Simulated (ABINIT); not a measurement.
# AgI (P6_3mc): ε∞ along x against volume

The cell of AgI (P6_3mc) is scaled evenly and the response computed anew at each volume, on one mesh. The atoms keep their fractional positions. x, y and z are the Cartesian axes of the input cell.

Symmetry: P6_3mc, No. 186, hexagonal system. Conventional cell: a = 4.590 Å, b = 4.590 Å, c = 7.520 Å, α = 90.00°, β = 90.00°, γ = 120.00°. I on site b is surrounded by 4 Ag at 2.78 to 2.82 Å. Ag on site b is surrounded by 4 I at 2.78 to 2.82 Å.

Method: ABINIT 10.8.3, PBE, independent particles, k-mesh 9×9×5, Lorentzian half width 0.04 eV.

Launch of the response step: `optic optic.abi`. The series took 1.6 h in all, its band step included, on 4 threads of AMD EPYC (Zen 3), with other jobs on the host.

```tsv
V/V₀	V (Å³, primitive cell)	ε∞ along x
0.94	128.97	5.705
0.97	133.09	5.597
1.00	137.21	5.495
1.03	141.32	?
1.06	145.44	5.308
```

For small changes the quantity should be close to linear in ln V.

Working, on the rows shown:

| x = ln(V/V₀) | y = ε∞ along x |
| --- | --- |
| -0.0618754 | 5.705 |
| -0.0304592 | 5.597 |
| 0 | 5.495 |
| 0.0582689 | 5.308 |

Means: x̄ = -0.0085164, ȳ = 5.5263. Σ(x − x̄)(y − ȳ) = -0.02593, Σ(x − x̄)² = 0.007861. Slope = -0.02593 / 0.007861 = -3.299; intercept = ȳ − slope · x̄ = 5.4982. The line misses the rows shown by at most 0.0032.

Question: Fill in the last column of the withheld row.

Answer: At x = 0.029559 the line gives y = 5.4007. The run gave 5.399, so the interpolation is off by 0.0017, 0.4 % of the range in the table.

Between the rows on either side of x = 0 the slope is (5.399 − 5.597) / (0.029559 − (-0.030459)) = -3.299. So d ln ε∞/d ln V = -0.60 at V₀: ε∞ rises under slight compression. The cell comes from an older database entry, whose edges can be off by a per cent or so. Excitons are left out and so are local fields; PBE gaps are as a rule too small. The values come from a sum over the points of one k-mesh and carry its error, which grows as the direct gap shrinks. Spin-orbit coupling is left out.

[Logs are printed without paths, hosts, clocks, repeated set-up lines and the standing remarks that a program may print on its own settings, such as how far it seeks lower states.]
